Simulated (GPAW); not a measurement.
# Energy-loss spectra of Ge at finite momentum

What would EELS show for Ge at finite q?

Calculated with GPAW 26.7.0; DFT, PBE, plane-wave PAW (GPAW data sets), scalar-relativistic, RPA, finite momentum transfer.

## 1. The structure

The structure is cubic, space group Fd-3m (No. 227). Conventional cell: a = 5.658 Å, b = 5.658 Å, c = 5.658 Å, α = 90.00°, β = 90.00°, γ = 90.00°. Ge has 4 Ge at 2.45 Å nearest.

Structure file:

```cif
data_structure
_symmetry_space_group_name_H-M 'Fd-3m:1'
_symmetry_Int_Tables_number 227
_cell_length_a 5.6578
_cell_length_b 5.6578
_cell_length_c 5.6578
_cell_angle_alpha 90.000
_cell_angle_beta 90.000
_cell_angle_gamma 90.000
_cell_volume 181.11
loop_
_atom_site_label
_atom_site_type_symbol
_atom_site_symmetry_multiplicity
_atom_site_Wyckoff_symbol
_atom_site_fract_x
_atom_site_fract_y
_atom_site_fract_z
_atom_site_occupancy
Ge1 Ge 8 a 0.25000 0.25000 0.25000 1
```

## 2. Ground state

The self-consistent density comes first; it also tells whether there is a gap, which decides the occupations and the need for a Drude term.

This step: DFT, PBE, plane-wave PAW (GPAW data sets), scalar-relativistic, ground state (GPAW 26.7.0).

File gs.py:

```python
from ase import Atoms
from ase.dft.bandgap import bandgap
from gpaw import GPAW, PW, FermiDirac

atoms = Atoms(['Ge', 'Ge'],
              cell=[[0.000000000000, 2.828910000000, 2.828910000000],
                    [2.828910000000, 0.000000000000, 2.828910000000],
                    [2.828910000000, 2.828910000000, 0.000000000000]],
              scaled_positions=[[0.750000000000, 0.750000000000, 0.750000000000],
                                [0.500000000000, 0.500000000000, 0.500000000000]],
              pbc=[True, True, True])
atoms.calc = GPAW(mode=PW(500), xc='PBE', kpts={'size': (7, 7, 7), 'gamma': True},
                  occupations=FermiDirac(0.05), maxiter=150, txt='gs.txt')
print('energy (eV)', atoms.get_potential_energy())
print('Fermi level (eV)', atoms.calc.get_fermi_level())
print('valence electrons', atoms.calc.get_number_of_electrons())
print('gap (eV)', bandgap(atoms.calc, output=None)[0])
print('direct gap (eV)', bandgap(atoms.calc, direct=True, output=None)[0])
atoms.calc.write('gs.gpw')
```

Started as:

```bash
OMP_NUM_THREADS=1 python gs.py
```

Numbers of over 12 decimals in the logs are rounded to 6 here.

What it wrote:

```text
__  _  _
 | _ |_)|_||  |
 |__||  | ||/\| - 26.7.0

Versions:
  Python: 3.12.14
  ASE:    3.29.0
  Numpy:  2.5.5
  Scipy:  1.18.1
  Libxc:  7.0.0

Input parameters:
  mode=PW(ecut=500.0),
  kpts=MonkhorstPack(size=(7, 7, 7), gamma=True),
  maxiter=150,
  occupations=Occupations(name='fermi-dirac', width=0.05, fixmagmom=False),
  xc=XC(name='PBE')

Diagonalizing LCAO Hamiltonian
Converting LCAO to pw mode

           Ge

[...]
|          1 |         5.982 |     1.592 |
|          2 |         5.982 |     1.592 |
[...]
|          6 |         8.539 |     0.000 |
|          7 |         8.539 |     0.000 |

Gap: 0.091 eV
Transition (v -> c):
  (s=0, k=0, n=3, [0.00, 0.00, 0.00]) -> (s=0, k=0, n=4, [0.00, 0.00, 0.00])
No difference between direct/indirect transitions

--- standard output ---
energy (eV) -8.983057
Fermi level (eV) 6.049810
valence electrons 8.0
gap (eV) 0.091247
direct gap (eV) 0.091247
[key lines of the parts left out:]
Converged in 8 steps
Free energy:      -8.983529
dipole moment: (3.698196, 3.698196, 3.698196)  # |e|*Ang
```

Wall time 3.9 s (1 thread of Arm Neoverse V2, shared host); peak memory 0.13 GiB.

Numbers from this step:

```
energy       : -8.983 eV
Fermi energy : 6.050 eV
electrons    : 8
```

The gap, 0.09 eV, is so small that the occupations stay smeared.

## 3. Bands for the response

The response needs many more empty bands than the density does.

This step: DFT, PBE, plane-wave PAW (GPAW data sets), scalar-relativistic, bands at fixed density (GPAW 26.7.0).

File nscf.py:

```python
from ase.dft.bandgap import bandgap
from gpaw import GPAW, FermiDirac

calc = GPAW('gs.gpw').fixed_density(kpts={'size': (16, 16, 16), 'gamma': True}, nbands=34, convergence={'bands': 28},
                                    occupations=FermiDirac(0.05), txt='nscf.txt')
print('gap (eV)', bandgap(calc, output=None)[0])
print('direct gap (eV)', bandgap(calc, direct=True, output=None)[0])
print('top band over the Fermi level (eV)', min(calc.get_eigenvalues(kpt=k)[27] for k in range(len(calc.get_ibz_k_points()))) - calc.get_fermi_level())
calc.write('full.gpw', mode='all')
```

Started as:

```bash
OMP_NUM_THREADS=1 python nscf.py
```

What it wrote:

```text
Diagonalizing LCAO Hamiltonian
Converting LCAO to pw mode
convergence criteria:
- Maximum integral of absolute [eigenst]ate change: 4e-08 eV^2 / valence electron
maximum number of iterations: 150

SCF iterations
|iter     |      energy | eigst |  dens |
|iter:   1||             | +3.55 |       |
|iter:   2||             | +1.93 |       |
|iter:   3||             | -0.10 |       |
[...]
|iter:   8||             | -6.68 |       |
|iter:   9||             | -7.31 |       |
|iter:  10||             | -7.86c|       |
SCF steps: 10
  __  _  _
 | _ |_)|_||  |
 |__||  | ||/\| - 26.7.0

Versions:
  Python: 3.12.14
  ASE:    3.29.0
  Numpy:  2.5.5
  Scipy:  1.18.1
  Libxc:  7.0.0

Input parameters:
  mode=PW(ecut=500.0),
  convergence={'bands': 28},
  gpts=array([21, 21, 21]),
  kpts=MonkhorstPack(size=(16, 16, 16), gamma=True),
  maxiter=150,
  nbands=34,
  occupations=Occupations(name='fermi-dirac', width=0.05, fixmagmom=False),
  parallel={},
  xc=XC(name='PBE')

--- standard output ---
gap (eV) 0.091247
direct gap (eV) 0.091247
top band over the Fermi level (eV) 26.474984
```

Wall time 87 s (1 thread); peak memory 0.25 GiB.

## 4. Loss at finite momentum

The inverse dielectric function at finite momentum is what electrons and inelastic X-rays measure.

This step: DFT, PBE, plane-wave PAW (GPAW data sets), scalar-relativistic, RPA, finite momentum transfer (GPAW 26.7.0).

File eels.py:

```python
import numpy as np
from gpaw.response.df import DielectricFunction

df = DielectricFunction('full.gpw', frequencies={'type': 'nonlinear', 'domega0': 0.03, 'omega2': 8},
                        ecut=50,
                        eta=0.1,
                        nbands=28,
                        txt='df.txt')
for i, q_c in enumerate([[0.0000000000, 0.0000000000, 0.1250000000], [0.0000000000, 0.0000000000, 0.2500000000], [0.0000000000, 0.0000000000, 0.5000000000]]):
    df.get_eels_spectrum(xc='RPA', q_c=np.array(q_c), filename=f'eels_{i}.csv')
```

Started as:

```bash
OMP_NUM_THREADS=1 python eels.py
```

What it wrote:

```text
Using integrator: PointIntegrator
NonLinearFrequencyDescriptor(from 0.000 to 45.517 eV, 453 points)
Nonperiodic BCs:  [False False False]
Using integrator: PointIntegrator
NonLinearFrequencyDescriptor(from 0.000 to 45.517 eV, 453 points)
Nonperiodic BCs:  [False False False]
Using integrator: PointIntegrator

Calculating chi0 body with:
    Ground state adapter containing:
    Number of spins: 1
    Number of kpoints: 4096
    Number of irreducible kpoints: 145
    Number of completely occupied states: 1
    Number of partially occupied states: 6

    Linear response parametrization:
    q_c: [0.0, 0.0, 0.125]
    Number of frequency points: 453
    Planewave cutoff: 50.0
    Number of bands: 28
    Number of planewaves: 37
    Broadening (eta): 0.1

Integrating chi0 body.

Symmetries of q_c:
    Direct symmetries (Uq -> q): 6
    Indirect symmetries (TUq -> q): 0
In total 6 allowed symmetries.

816 groups of equivalent kpoints. 80.078125% reduction.

Integral kind: spectral function
```

Run time: 69 s. Hardware: 1 thread; peak memory 0.2 GiB.

Numbers from this step:

| Property | Result |
| --- | --- |
| centre of weight of the strongest loss peak in the window | 17.01 eV |

The momentum lies along (0.58, 0.58, -0.58); shown as far as the bands summed reach, 26 eV. Table of loss function −Im 1/ε(q,E) by energy loss; read off at these points:

```csv
energy loss (eV),q = 0.24 Å⁻¹,q = 0.48 Å⁻¹,q = 0.96 Å⁻¹
0.00,0,0,0
0.50,0.00161,9.9e-4,7.8e-4
1.00,0.00229,0.00202,0.00123
1.50,0.00406,0.00221,0.00273
2.00,0.0140,0.00670,0.00387
2.50,0.0251,0.0112,0.0120
3.00,0.0338,0.0260,0.0165
3.50,0.0513,0.0357,0.0209
4.00,0.0467,0.0400,0.0344
4.50,0.0571,0.0502,0.0559
5.00,0.0641,0.0621,0.0764
5.50,0.0812,0.0789,0.0904
6.00,0.0870,0.0840,0.0889
6.50,0.0823,0.0947,0.0909
7.00,0.111,0.117,0.103
7.50,0.168,0.146,0.122
8.00,0.163,0.164,0.128
8.50,0.213,0.192,0.138
9.00,0.263,0.215,0.149
9.50,0.262,0.284,0.185
10.00,0.290,0.289,0.190
10.50,0.335,0.301,0.218
11.00,0.377,0.325,0.257
11.50,0.449,0.403,0.258
12.00,0.542,0.449,0.295
12.50,0.714,0.521,0.307
13.00,0.816,0.662,0.366
13.50,1.08,0.748,0.395
14.00,1.36,0.961,0.439
14.50,1.85,1.26,0.571
15.00,2.32,1.48,0.593
15.50,2.63,1.77,0.749
16.00,3.15,2.08,0.883
16.50,3.22,2.66,1.37
17.00,3.63,3.36,1.18
17.39,3.80,3.68,1.24
17.50,3.63,3.83,1.32
17.83,3.55,4.20,1.34
18.00,3.51,3.84,1.36
18.50,2.79,2.80,1.44
19.00,2.05,2.56,1.62
19.50,1.39,1.80,1.79
20.00,1.16,1.53,1.80
20.50,0.886,1.27,1.81
21.00,0.723,0.974,2.01
21.50,0.587,0.887,2.36
21.89,0.541,0.773,2.56
22.00,0.524,0.736,2.53
22.50,0.444,0.593,1.95
23.00,0.404,0.519,2.01
23.50,0.359,0.471,1.40
24.00,0.310,0.390,0.973
24.50,0.277,0.327,0.734
25.00,0.232,0.284,0.601
25.50,0.194,0.251,0.445
26.00,0.164,0.208,0.367
```

The loss function −Im 1/ε(q,E) (q = 0.24 Å⁻¹) has its highest peak at 17.4 eV.

## 5. Loss with ALDA

The adiabatic LDA kernel adds short-range exchange and correlation to the response; in crystals it binds no excitons.

This step: DFT, PBE, plane-wave PAW (GPAW data sets), scalar-relativistic, linear-response TDDFT with the ALDA kernel, finite momentum transfer (GPAW 26.7.0).

File eels.py:

```python
import numpy as np
from gpaw.response.df import DielectricFunction

df = DielectricFunction('full.gpw', frequencies={'type': 'nonlinear', 'domega0': 0.03, 'omega2': 8},
                        ecut=50,
                        eta=0.1,
                        nbands=28,
                        txt='df.txt')
for i, q_c in enumerate([[0.0000000000, 0.0000000000, 0.2500000000], [0.0000000000, 0.0000000000, 0.5000000000]]):
    df.get_eels_spectrum(xc='ALDA', q_c=np.array(q_c), filename=f'eels_{i}.csv')
```

Started as:

```bash
OMP_NUM_THREADS=1 python eels.py
```

What it wrote:

```text
Using integrator: PointIntegrator
NonLinearFrequencyDescriptor(from 0.000 to 45.517 eV, 453 points)
Nonperiodic BCs:  [False False False]
Using integrator: PointIntegrator
NonLinearFrequencyDescriptor(from 0.000 to 45.517 eV, 453 points)
Nonperiodic BCs:  [False False False]
Using integrator: PointIntegrator

Calculating chi0 body with:
    Ground state adapter containing:
    Number of spins: 1
    Number of kpoints: 4096
    Number of irreducible kpoints: 145
    Number of completely occupied states: 1
    Number of partially occupied states: 6

    Linear response parametrization:
    q_c: [0.0, 0.0, 0.25]
    Number of frequency points: 453
    Planewave cutoff: 50.0
    Number of bands: 28
    Number of planewaves: 37
    Broadening (eta): 0.1

Integrating chi0 body.

Symmetries of q_c:
    Direct symmetries (Uq -> q): 6
    Indirect symmetries (TUq -> q): 0
In total 6 allowed symmetries.

816 groups of equivalent kpoints. 80.078125% reduction.

Integral kind: spectral function
```

Elapsed: 43 s, on 1 thread; peak memory 0.4 GiB.

Read-outs, printed or worked out from the files:

* centre of weight of the strongest loss peak in the window: 17.62 eV

The momentum lies along (0.58, 0.58, -0.58); shown as far as the bands summed reach, 26 eV. Loss function −Im 1/ε(q,E) against energy loss; read off at these points:

```csv
energy loss (eV),q = 0.48 Å⁻¹,q = 0.96 Å⁻¹
0.0,0,0
1.0,0.00199,0.00135
2.0,0.00684,0.00428
3.0,0.0262,0.0190
4.0,0.0409,0.0406
5.0,0.0651,0.0931
6.0,0.0882,0.106
7.0,0.123,0.125
8.0,0.172,0.152
9.0,0.223,0.175
10.0,0.291,0.223
11.0,0.333,0.297
12.0,0.448,0.333
13.0,0.663,0.414
14.0,0.961,0.491
15.0,1.46,0.682
16.0,2.14,1.01
17.0,3.75,1.25
17.7,4.71,1.51
18.0,4.11,1.54
19.0,2.70,1.92
20.0,1.54,2.12
21.0,0.928,2.44
21.5,0.811,2.72
22.0,0.634,2.27
23.0,0.429,1.47
24.0,0.301,0.710
25.0,0.208,0.446
26.0,0.144,0.277
```

The loss function −Im 1/ε(q,E) (q = 0.48 Å⁻¹) has its highest peak at 17.7 eV.

## 6. What came out

| Item | Value |
| --- | --- |
| centre of weight of the strongest loss peak in the window (loss at finite momentum, q = 0.24 per Å) | 17.0 eV |
| centre of weight of the strongest loss peak in the window (loss with ALDA, q = 0.48 per Å) | 17.6 eV |

**Reading.** At q = 0.24 Å⁻¹ the loss function has distinct maxima near 17.3 eV. Heights and fine structure depend on the k-mesh and the broadening typed. The window ends at 26 eV, and stronger loss can lie above it. 

[Machine, clock and banner lines and Python warnings are left out of the logs.]

[Logs are printed without paths, hosts, clocks, repeated set-up lines and the standing remarks that a program may print on its own settings, such as how far it seeks lower states.]

[Hosts, paths, dates, database ids (printed as entryN), source tags and the programs' standing remarks are cut or masked in the printed files.]
